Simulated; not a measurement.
# Quasiparticle gap of NaNbO3 (R-3), part 2 of 2

Wanted: the gap of NaNbO3 (R-3) with a many-body correction, and the time that it takes.

LDA, then G0W0 on it, plane waves, PAW. Known limits of the many-body steps: finite bands, screening cutoff and k mesh; no spin-orbit coupling in G0W0.

So far. Step 2 (The LDA band structure): Over mesh and path the gap is 4.113 eV, from k = (0.167, -0.500, -0.500) to k = (0.000, -0.500, -0.500). The least direct gap found is 4.129 eV, at k = (0.000, -0.500, -0.500).

In doubt: masses and optical values from hybrid runs of this build are listed as unsure (in some of the runs), which bears on the screening that GW takes from such a start.

## 3. One-shot GW

G0W0 replaces the xc potential by a self-energy built once from the orbitals of the start. Levels are corrected in the window of bands that the input names, at points of the mesh.

This step: G0W0 on LDA, plane waves, PAW.

Contents of input.yaml:

```yaml
crystal:
  lattice:
    - [2.6675, 1.5400818431, 5.2036666667]
    - [-2.6675, 1.5400818431, 5.2036666667]
    - [0.0, -3.0801636861, 5.2036666667]
  atoms:
    - { symbol: Na, position: [0.3582440726, 0.3582440726, 0.3582440726] }
    - { symbol: Na, position: [0.6417559274, 0.6417559274, 0.6417559274] }
    - { symbol: Nb, position: [0.149572231, 0.149572231, 0.149572231] }
    - { symbol: Nb, position: [0.850427769, 0.850427769, 0.850427769] }
    - { symbol: O, position: [0.5598637174, 0.9713129731, 0.1832226027] }
    - { symbol: O, position: [0.1832226027, 0.5598637174, 0.9713129731] }
    - { symbol: O, position: [0.9713129731, 0.1832226027, 0.5598637174] }
    - { symbol: O, position: [0.4401362826, 0.0286870269, 0.8167773973] }
    - { symbol: O, position: [0.8167773973, 0.4401362826, 0.0286870269] }
    - { symbol: O, position: [0.0286870269, 0.8167773973, 0.4401362826] }
kpoints:
  mp_grid: { grid: [4, 4, 4] }
hamiltonian:
  xc: lda
scf:
  occupations: { method: fixed }
gw:
  n_empty_bands: 703
  ecut_chi: 180.0
  qp_bands: [v3, c3]
  qp_kpoints: band_edges
  screening: { model: contour_deformation }
```

Launch:

```bash
dft run input.yaml --threads 3 --pin off --max-ram 92160MiB --backend cuda --events-out ev --progress --plain --runs-dir out --devices 1 --max-vram 13GiB
```

Numbers of over 12 decimals in the logs are rounded to 6 here.

The log of the run:

```text
GPUs: using 1 of 1 available (devices: 1).
[...]
GPU FFT provider: cuFFT
GPU libraries: cuBLAS 13.8.2, cuFFT 12.4.0, cuSOLVER 12.3.4
Crystal: 10 atoms, lattice volume = 128.265 Å³
Basis set: ecut = 420 eV, 2489 PW (Γ)
Bands: 50, of which v1, the nominal top of the filled ones, is band 40 counted from 1 (39 counted from 0)
Symmetry: 6 space group operations
[...]
k-points: 14 of 64
[...]
GPU buffer pool allocated for 91125 grid points (all kernels)
[...]
SCF iter   1: F=—  HF=-15160.517853 eV  |F-HF|=—  |Δ(HF+E_count)|=         —  Δρ=1.88e-2  dr2=4.06e-1  ethr=1.77e-3  ⟨swp⟩=5.0  Hψ=2379  notcnv=0  defer=108
[...]
SCF iter   7: F=-15160.417861 eV  HF=-15160.417861 eV  |F-HF|=4.34e-9  |Δ(HF+E_count)|=   1.73e-7  Δρ=4.90e-6  dr2=3.00e-8  ethr=1.25e-10  ⟨swp⟩=8.9  Hψ=2613  notcnv=0
SCF 1 converged in 7 iterations: F = -15160.417861 eV  dr2 = 3.00e-8
[...]
NSCF: frozen V_eff on 14 k-points
the band table was solved once the SCF had ended and its energy, with any forces and stress, was formed, with the checks that follow a solve (2580 applications of the Hamiltonian). They found nothing against the state; the energy, forces and stress were not computed again (output.eigenvalues in the input reference)
[...]
G₀W₀ screening: q 1/14
[... further progress lines ...]
[...]
SCF converged after 7 iterations
Free energy (F): -15160.417861 eV
[...]
Internal energy: -15160.417861 eV  (E = F + TS)
E sigma→0 (E₀):  -15160.417861 eV
Fermi energy:    5.516099 eV
[...]
--- Band table (eV; the first three rows and the last of 14) ---
  k-point 0: bands = [... 36 lower, 5.1226, 5.3739, 5.3739, 5.4291, 10.1656, 10.1669, 10.5516, 10.5516, ... 6 higher]
  k-point 1: bands = [... 36 lower, 5.1082, 5.2212, 5.3976, 5.4650, 9.9043, 10.0251, 10.3304, 10.4863, ... 6 higher]
  k-point 2: bands = [... 36 lower, 5.1385, 5.2407, 5.3858, 5.5123, 9.7072, 9.9797, 10.1539, 10.4662, ... 6 higher]
  k-point 13: bands = [... 36 lower, 5.1398, 5.4091, 5.4153, 5.4153, 9.9622, 10.4435, 10.5495, 10.5495, ... 6 higher]
--- G₀W₀: contour deformation, 6 samples at zero and on the imaginary axis and 1 off it, 64 q-points, 703 empty bands' worth ---
  eigenvalues of the whole cell's RPA ε∞ on this k-mesh (on a slab, of 1 + 4πα/V) = 2.8322, 4.4015, 4.4015; static W/v taken at q = 0 is 0.255731
  bands read: the sum over 743 bands ends inside a degenerate multiplet in 1 slot, whose members it reads at an even weight; the widest, k=13: bands 743 to 744 (counted from 1) at 1/2 each
  gw.qp_kpoints: band_edges: 14 of 14 stored k-points solved, in 1 pass; an edge of the gap read off the rows below is read off those points alone
    ik  band        ε_KS         Σx   Σc(E_QP)       V_xc       Z   E_QP_lin       E_QP  E_QP is
     0    38      5.3739   -25.9050     4.2194   -20.9729  0.7393     4.6529     4.6612  root
     0    39      5.3739   -25.9050     4.2194   -20.9729  0.7393     4.6529     4.6612  root
     0    40      5.4291   -25.6346     4.1947   -20.7493  0.7359     4.7306     4.7385  root
     0    41     10.1656   -13.7563    -5.4741   -20.5836  0.7677    11.5486    11.5187  root
     0    42     10.1669   -13.3484    -5.1419   -19.8007  0.7692    11.5043    11.4774  root
     0    43     10.5516   -14.6179    -5.1703   -21.1536  0.7606    11.9473    11.9169  root
     1    38      5.2212   -25.2843     4.2313   -20.3255  0.7358     4.4845     4.4937  root
     1    39      5.3976   -25.7219     4.2052   -20.8107  0.7378     4.6834     4.6916  root
     1    40      5.4650   -25.9196     4.2446   -20.9728  0.7368     4.7547     4.7628  root
     1    41      9.9043   -13.4041    -4.9872   -19.6954  0.7751    11.2326    11.2084  root
     1    42     10.0251   -13.8396    -5.1874   -20.3619  0.7715    11.3869    11.3600  root
     1    43     10.3304   -14.1282    -5.2038   -20.6773  0.7662    11.7044    11.6757  root
     2    38      5.2407   -25.3673     4.2328   -20.4222  0.7321     4.5195     4.5284  root
     2    39      5.3858   -25.8274     4.1563   -20.9777  0.7387     4.6846     4.6924  root
     2    40      5.5123   -25.9942     4.2603   -21.0271  0.7374     4.7974     4.8055  root
     2    41      9.7072   -13.8490    -5.0265   -20.2058  0.7765    11.0616    11.0374  root
     2    42      9.9797   -13.9065    -4.9560   -20.1680  0.7719    11.3099    11.2852  root
     2    43     10.1539   -13.4515    -5.0665   -19.8310  0.7745    11.4922    11.4670  root
     3    38      5.2703   -25.5029     4.2391   -20.5423  0.7364     4.5400     4.5488  root
     3    39      5.3902   -25.7552     4.2393   -20.8053  0.7368     4.6713     4.6797  root
     3    40      5.4850   -25.7452     4.2081   -20.8424  0.7365     4.7825     4.7903  root
     3    41      9.8251   -13.3191    -5.0887   -19.7203  0.7767    11.1619    11.1375  root
     3    42     10.1521   -14.0962    -5.1353   -20.5645  0.7685    11.5124    11.4851  root
     3    43     10.3265   -14.2029    -5.1579   -20.7058  0.7662    11.6999    11.6715  root
     4    38      5.2060   -25.8096     4.2393   -20.8537  0.7366     4.4806     4.4893  root
     4    39      5.3722   -25.6550     4.2124   -20.7371  0.7367     4.6585     4.6668  root
     4    40      5.4480   -25.6430     4.2329   -20.7063  0.7352     4.7360     4.7442  root
     4    41      9.8355   -13.8209    -4.9713   -20.1055  0.7745    11.1729    11.1488  root
     4    42      9.9301   -13.7745    -5.3175   -20.4547  0.7743    11.3202    11.2928  root
     4    43     10.1149   -14.1119    -4.9945   -20.4162  0.7690    11.4506    11.4248  root
     5    38      5.2130   -26.0760     4.2354   -21.1172  0.7398     4.4810     4.4896  root
     5    39      5.3483   -25.5533     4.2049   -20.6460  0.7360     4.6377     4.6459  root
     5    40      5.4497   -25.7122     4.2483   -20.7584  0.7354     4.7361     4.7443  root
     5    41      9.8353   -13.6797    -4.9472   -19.9347  0.7751    11.1669    11.1431  root
     5    42      9.9500   -13.7534    -5.2912   -20.4024  0.7742    11.3350    11.3078  root
     5    43     10.0182   -13.9581    -5.0113   -20.2814  0.7713    11.3555    11.3302  root
     6    38      5.2298   -26.1411     4.2378   -21.1797  0.7404     4.4977     4.5062  root
     6    39      5.2767   -25.1908     4.1953   -20.2920  0.7343     4.5647     4.5732  root
     6    40      5.4399   -25.8144     4.2194   -20.8892  0.7376     4.7260     4.7342  root
     6    41      9.8784   -13.8803    -5.2268   -20.4628  0.7742    11.2607    11.2341  root
[...]
12    38      5.1913   -25.2782     4.2088   -20.3580  0.7347     4.4711     4.4799  root
    12    39      5.2818   -25.8914     4.2273   -20.9429  0.7394     4.5520     4.5606  root
    12    40      5.4402   -25.6432     4.1896   -20.7533  0.7367     4.7319     4.7400  root
    12    41      9.8725   -13.9332    -5.1982   -20.4834  0.7742    11.2509    11.2245  root
    12    42      9.9379   -13.9643    -5.0912   -20.3843  0.7721    11.2924    11.2666  root
    12    43     10.1694   -14.2311    -4.9744   -20.5157  0.7677    11.5054    11.4795  root
    13    38      5.4091   -25.3360     4.2315   -20.4036  0.7333     4.6999     4.7082  root
    13    39      5.4153   -25.9956     4.2109   -21.0775  0.7399     4.7001     4.7081  root
    13    40      5.4153   -25.9956     4.2109   -21.0775  0.7399     4.7001     4.7081  root
    13    41      9.9622   -13.2855    -5.3899   -20.0063  0.7737    11.3203    11.2931  root
    13    42     10.4435   -13.8498    -5.2508   -20.4197  0.7630    11.7920    11.7626  root
    13    43     10.5495   -14.6979    -5.1305   -21.1953  0.7606    11.9468    11.9165  root
```

Run time: 54 s. Hardware: 1 × NVIDIA H100 80GB HBM3 (shared by 6 runs) with 3 threads of AMD EPYC 7R13 (Zen 3), shared host; peak memory 2.5 GiB; 1.7 min of CPU time.

Numbers from this step:

```yaml
bands_summed: 743
rpa_eps_infinity_on_this_mesh_eigenvalues: 2.832, 4.402, 4.402
plane_waves_in_the_screening_matrix: 713
q_points_in_the_mesh: 64
g0w0_gap_over_the_corrected_points: 6.145 eV
k_of_the_valence_top: 0, -0.5, -0.5
k_of_the_conduction_bottom: 0, -0.5, -0.5
starting_gap_on_the_mesh: 4.129 eV
z_at_the_valence_top: 0.7379
z_at_the_conduction_bottom: 0.7783
least_direct_g0w0_gap_over_the_corrected_points: 6.145 eV
```

Over all 14 irreducible mesh points the G0W0 gap is 6.145 eV, direct, at k = (0.000, -0.500, -0.500). The LDA gap of this run on the mesh is 4.129 eV. The two states that bound the G0W0 gap lie that far apart at the start, so the correction of the gap is 6.145 − 4.129 = +2.016 eV. The start of this run differs from the step before in mesh (6×6×6 and 4×4×4).

Labels follow the order of the start: v1 is the top filled band, c1 the lowest empty one; levels that stay degenerate share a row, the window can cut a multiplet, doubted levels are not marked in this list, bands outside the window were not corrected, and the list may be a part of the corrected levels. The levels before and after the correction (eV, zero at the valence-band top of each column):

```tsv
	conduction bottom	valence top
Kohn-Sham	4.13	0.00
G0W0	6.15	0.00
```

```tsv
	level	occupation	energy (eV)
Kohn-Sham	(0 -0.5 -0.5) v3	2	-0.289
Kohn-Sham	(0 -0.5 -0.5) v2	2	-0.059
Kohn-Sham	(0 -0.5 -0.5) v1	2	0.000
Kohn-Sham	(0 -0.5 -0.5) c1	0	4.129
Kohn-Sham	(0 -0.5 -0.5) c2	0	4.552
Kohn-Sham	(0 -0.5 -0.5) c3	0	4.745
G0W0	(0 -0.5 -0.5) v3	2	-0.316
G0W0	(0 -0.5 -0.5) v2	2	-0.083
G0W0	(0 -0.5 -0.5) v1	2	0.000
G0W0	(0 -0.5 -0.5) c1	0	6.145
G0W0	(0 -0.5 -0.5) c2	0	6.564
G0W0	(0 -0.5 -0.5) c3	0	6.752
```

The parts of the quasiparticle energy for the two states that bound the G0W0 gap, in eV on the run's own scale (QP = start + Σx + Σc − Vxc, with Σc at the quasiparticle energy):

```tsv
edge	k	band	start	Σx	Σc	Vxc	Z	QP
valence top	(0.000, -0.500, -0.500)	40	5.516	−25.830	4.167	−20.977	0.738	4.830
conduction bottom	(0.000, -0.500, -0.500)	41	9.645	−13.658	−5.070	−20.058	0.778	10.975
```

## 4. Spin-orbit coupling in LDA

This run has two-component orbitals with spin-orbit coupling.

This step: DFT, LDA with spin-orbit coupling, plane waves, PAW.

input.yaml, the sections that differ from step 3:

```yaml
kpoints:
  mp_grid: { grid: [6, 6, 6] }
  band_path:
    path:
      - [0.0, 0.0, 0.0]
      - [-0.5, -0.5, -0.5]
      - [-0.2250619, -0.7749381, -0.5]
      - [0.2250619, -0.5, -0.2250619]
      - [0.0, -0.5, 0.0]
      - [0.36253095, -0.36253095, 0.0]
      - [0.0, -0.63746905, -0.36253095]
      - [0.0, -0.5, -0.5]
      - [0.1666666667, -0.5, -0.5]
    npoints: 1
scf:
  occupations: { method: fixed }
  n_extra_bands: 14
magnetization:
  noncollinear: true
  spin_orbit: true
output:
  eigenvalues: true
# crystal, hamiltonian: as in step 3
# gw: removed
```

The log of the run:

```text
[...]
GPUs: using 1 of 1 available (devices: 1).
[...]
non-collinear run that drives no moment, with spin-orbit: no starting moment large enough to seed its density (crystal.atoms[].spin), no starting occupations that ask for one, no magnetisation constraint and no magnetic field, so the semilocal B_xc is pinned to zero
[...]
GPU FFT provider: cuFFT
GPU libraries: cuBLAS 13.8.2, cuFFT 12.4.0, cuSOLVER 12.3.4
Crystal: 10 atoms, lattice volume = 128.265 Å³
Basis set: ecut = 420 eV, 2489 PW (Γ)
Bands: 94, of which v1, the nominal top of the filled ones, is band 80 counted from 1 (79 counted from 0)
Symmetry: 6 space group operations + 6 with time reversal
[...]
k-points: 40 of 216
Projection manifold: j_resolved (fully-relativistic pseudo-atomic orbitals)
[...]
GPU buffer pool allocated for 91125 grid points (all kernels)
[...]
SCF iter   1: F=—  HF=-15165.455840 eV  |F-HF|=—  |Δ(HF+E_count)|=         —  Δρ=8.17e-2  dr2=9.87e0  dr2_m=0.00e0 (ungated)  ethr=3.10e-3  |M|=0.00e0 ∫|m|=0.00e0 μB  |m|>n=0.0e0 m-floor=0.0e0 τ_xc=0.0e0  β_m=0.30  ⟨swp⟩=5.0  Hψ=8018  notcnv=0  defer=356
[...]
spin=Noncollinear: Resta preconditioning applied to the charge; magnetization (m_x, m_y, m_z) channels mix plain (no charge-response kernel on spin).
SCF iter   2: F=—  HF=-15163.432342 eV  |F-HF|=—  |Δ(HF+E_count)|=    2.02e0  Δρ=5.02e-2  dr2=2.86e0  dr2_m=0.00e0 (ungated)  ethr=3.10e-3  |M|=0.00e0 ∫|m|=0.00e0 μB  |m|>n=0.0e0 m-floor=0.0e0 τ_xc=0.0e0  β_m=0.44  ⟨swp⟩=2.0  Hψ=3535  notcnv=0  defer=316
[...]
SCF iter   9: F=-15162.398758 eV  HF=-15162.398758 eV  |F-HF|=3.85e-9  |Δ(HF+E_count)|=   1.15e-7  Δρ=3.83e-6  dr2=2.22e-8  dr2_m=0.00e0 (ungated)  ethr=1.25e-10  |M|=0.00e0 ∫|m|=0.00e0 μB  |m|>n=0.0e0 m-floor=0.0e0 τ_xc=0.0e0  ⟨swp⟩=9.7  Hψ=6600  notcnv=0
SCF 1 converged in 9 iterations: F = -15162.398758 eV  dr2 = 2.22e-8
[...]
SCF converged after 9 iterations
Magnetization: |M| = 0.0000 μB,  M = (+0.0000, +0.0000, +0.0000) μB
Absolute magnetization: 0.0000 μB (∫|m|)
  site 0: m = (+0.0000, +0.0000, +0.0000) μB, |m| = 0.0000 μB  (R = 0.98 Å)
  site 1: m = (+0.0000, +0.0000, +0.0000) μB, |m| = 0.0000 μB  (R = 0.98 Å)
  site 2: m = (+0.0000, +0.0000, +0.0000) μB, |m| = 0.0000 μB  (R = 0.78 Å)
  site 3: m = (+0.0000, +0.0000, +0.0000) μB, |m| = 0.0000 μB  (R = 0.78 Å)
  site 4: m = (+0.0000, +0.0000, +0.0000) μB, |m| = 0.0000 μB  (R = 0.78 Å)
  site 5: m = (+0.0000, +0.0000, +0.0000) μB, |m| = 0.0000 μB  (R = 0.78 Å)
  site 6: m = (+0.0000, +0.0000, +0.0000) μB, |m| = 0.0000 μB  (R = 0.78 Å)
  site 7: m = (+0.0000, +0.0000, +0.0000) μB, |m| = 0.0000 μB  (R = 0.78 Å)
  site 8: m = (+0.0000, +0.0000, +0.0000) μB, |m| = 0.0000 μB  (R = 0.78 Å)
  site 9: m = (+0.0000, +0.0000, +0.0000) μB, |m| = 0.0000 μB  (R = 0.78 Å)
Free energy (F): -15162.398758 eV
[...]
Internal energy: -15162.398758 eV  (E = F + TS)
E sigma→0 (E₀):  -15162.398758 eV
Fermi energy:    5.533780 eV
[...]
--- Band table (eV; the first three rows and the last of 40) ---
  k-point 0: bands = [... 76 lower, 5.3950, 5.3950, 5.4331, 5.4331, 10.1592, 10.1592, 10.1631, 10.1631, ... 10 higher]
  k-point 1: bands = [... 76 lower, 5.3870, 5.3870, 5.4801, 5.4801, 10.0075, 10.0075, 10.1101, 10.1101, ... 10 higher]
  k-point 2: bands = [... 76 lower, 5.3819, 5.3819, 5.4787, 5.4787, 9.8099, 9.8099, 9.9574, 9.9574, ... 10 higher]
  k-point 39: bands = [... 76 lower, 5.4172, 5.4172, 5.4386, 5.4386, 9.9588, 9.9588, 10.4341, 10.4341, ... 10 higher]
```

Wall time 7.8 s (1 × NVIDIA H100 80GB HBM3 (shared by 6 runs) with 3 threads); peak memory 1 GiB; 12 s of CPU time.

Numbers from this step:

| Quantity | Value |
| --- | --- |
| gap | 4.111 eV |
| valence top at | k = (0.167, -0.500, -0.500) |
| conduction bottom at | F |
| least direct gap | 4.127 eV |

Over mesh and listed points the gap is 4.111 eV, from k = (0.167, -0.500, -0.500) to k = (0.000, -0.500, -0.500). The least direct gap found is 4.127 eV, at k = (0.000, -0.500, -0.500). LDA+SOC against LDA: 4.111 − 4.113 = −0.002 eV, with the same mesh, set of files (read in its fully relativistic form for the spin-orbit run) and cutoff, and both edges at the same k points. The spin-orbit run sees mesh and listed points alone, so its gap is an upper bound: the coupling can move an edge off these points, and the change over the zone, its sign included where it is small, is not known.

## 5. The runs together

Each gap is the least one over the points named; times are wall times on shared hosts, not benchmarks. A G0W0 time includes the run's own self-consistent start. Runs with listed points see these and the mesh alone, so an edge that moves elsewhere is missed. Rows marked * are further runs, not shown as steps, whose inputs differ from the G0W0 step on the same start in the columns given; solver thresholds can differ too.

```tsv
level	mesh	files, cutoff	bands summed, screening	points	gap (eV)	valence top	conduction bottom	least direct gap (eV)	time
LDA	6×6×6	soft_2 PAW, 420 eV	-	mesh and path	4.113	(0.167, -0.500, -0.500)	(0.000, -0.500, -0.500)	4.129	7 s
LDA+SOC	6×6×6	soft_2 PAW, 420 eV	-	mesh and listed points	4.111	(0.167, -0.500, -0.500)	(0.000, -0.500, -0.500)	4.127	7.8 s
G0W0@LDA*	4×4×4	soft_2 PAW, 420 eV	155, 54 eV	all 14 irreducible mesh points	6.219	(0.000, -0.500, -0.500)	(0.000, -0.500, -0.500)	6.219	11 s
G0W0@LDA*	4×4×4	soft_2 PAW, 420 eV	366, 108 eV	all 14 irreducible mesh points	6.094	(0.000, -0.500, -0.500)	(0.000, -0.500, -0.500)	6.094	30 s
G0W0@LDA	4×4×4	soft_2 PAW, 420 eV	743, 180 eV	all 14 irreducible mesh points	6.145	(0.000, -0.500, -0.500)	(0.000, -0.500, -0.500)	6.145	54 s
G0W0@LDA*	2×2×2	soft_2 PAW, 420 eV	366, 108 eV	all 4 irreducible mesh points	6.135	(0.000, -0.500, -0.500)	(0.000, -0.500, -0.500)	6.135	7 s
G0W0@LDA*	4×4×4	soft_2 PAW, 420 eV	743, 180 eV, plasmon pole	all 14 irreducible mesh points	6.209	(0.000, -0.500, -0.500)	(0.000, -0.500, -0.500)	6.209	2.6 min
```

## 6. Results

| Quantity | Value |
| --- | --- |
| LDA gap over mesh and path | 4.113 eV, from k = (0.167, -0.500, -0.500) to k = (0.000, -0.500, -0.500) |
| G0W0@LDA gap over all 14 irreducible mesh points | 6.145 eV, direct, at k = (0.000, -0.500, -0.500) |
| LDA+SOC gap over mesh and listed points | 4.111 eV |
| GW settings | 4×4×4 mesh, 703 empty bands, screening to 180 eV |
| known limits | finite bands, screening cutoff and k mesh; no spin-orbit coupling in G0W0 |

What this shows: Over all 14 irreducible mesh points the G0W0 gap is 6.145 eV, direct, at k = (0.000, -0.500, -0.500). The LDA gap of this run on the mesh is 4.129 eV. The two states that bound the G0W0 gap lie that far apart at the start, so the correction of the gap is 6.145 − 4.129 = +2.016 eV. The valence state moves by 4.830 − 5.516 = −0.686 eV and the conduction state by 10.975 − 9.645 = +1.330 eV, on the run's own scale; with 155 bands the edge states move by −0.168 and +1.922 eV, so the split between the edges depends on the bands and cutoff. Over mesh and path, LDA puts the valence top at k = (0.167, -0.500, -0.500), where no G0W0 correction was computed. The G0W0 gap over the whole zone is therefore not known from this run; at its settings it can only be equal to or under the 6.145 eV found, and no correction is carried over from another point. For the start itself the gap is 4.113 eV over mesh and path and 4.129 eV on the mesh of the G0W0 run, in runs that differ in mesh (6×6×6 and 4×4×4). From 155 bands and 54 eV to 743 bands and 180 eV the gap moves by 6.145 − 6.219 = −0.074 eV (rung by rung 6.219, 6.094, 6.145 eV); bands and screening cutoff rise together, so their parts are not told apart. The gap turns back along the series (6.219, 6.094, 6.145 eV), so no line is drawn and the limit is not known. With the 2×2×2 mesh in place of the 4×4×4 mesh and all else as in the G0W0@LDA row with 366 bands, the gap differs by 6.135 − 6.094 = +0.041 eV, and that of the start by 4.123 − 4.129 = −0.006 eV. With the plasmon pole model in place of the contour deformation model and all else as in the G0W0@LDA row with 743 bands, the gap differs by 6.209 − 6.145 = +0.064 eV. G0W0 on other starts in this series, not shown as steps and not all at these settings: 6.660 eV on HSE06 (4×4×4, soft_2 PAW, 743 bands, 180 eV) and 6.906 eV on PBE0 (4×4×4, soft_2 PAW, 743 bands, 180 eV). LDA+SOC against LDA: 4.111 − 4.113 = −0.002 eV, with the same mesh, set of files (read in its fully relativistic form for the spin-orbit run) and cutoff, and both edges at the same k points. The spin-orbit run sees mesh and listed points alone, so its gap is an upper bound: the coupling can move an edge off these points, and the change over the zone, its sign included where it is small, is not known. What spin-orbit coupling does to the G0W0 levels was not computed, so no sum with the G0W0 gap is formed. The G0W0 runs are scalar-relativistic. G0W0@LDA runs of this series with other atomic data on the same mesh, not shown as steps, give 6.174 eV (hard PAW, 930 eV, 1082 bands, screening to 234 eV); where bands and cutoffs differ too, the part of the files is not isolated.

[Paths, hosts, dates, memory and timing lines, banners, echoed tables and standing remarks are left out of the program output.]

[Logs are printed without paths, hosts, clocks, repeated set-up lines and the standing remarks that a program may print on its own settings, such as how far it seeks lower states.]

[Runs of the session that timed out or met a known fault of the program may be left out.]

[Cells called generated may have been cut or substituted from an entry of the Crystallography Open Database or the Materials Project.]

[Hosts, paths, dates, database ids (printed as entryN), source tags and the programs' standing remarks are cut or masked in the printed files.]

[Where an RPA ε∞ is given, it is that of the G0W0 mesh and is not shown converged in it. Names of k-points follow the symmetry that the program found, which can be lower than the space group named. Band edges on a path are those of the sampled points; other points can move an edge, and change direct to indirect where valleys lie close.]

[Hybrid gaps are those of their k-mesh and are not shown converged in it.]
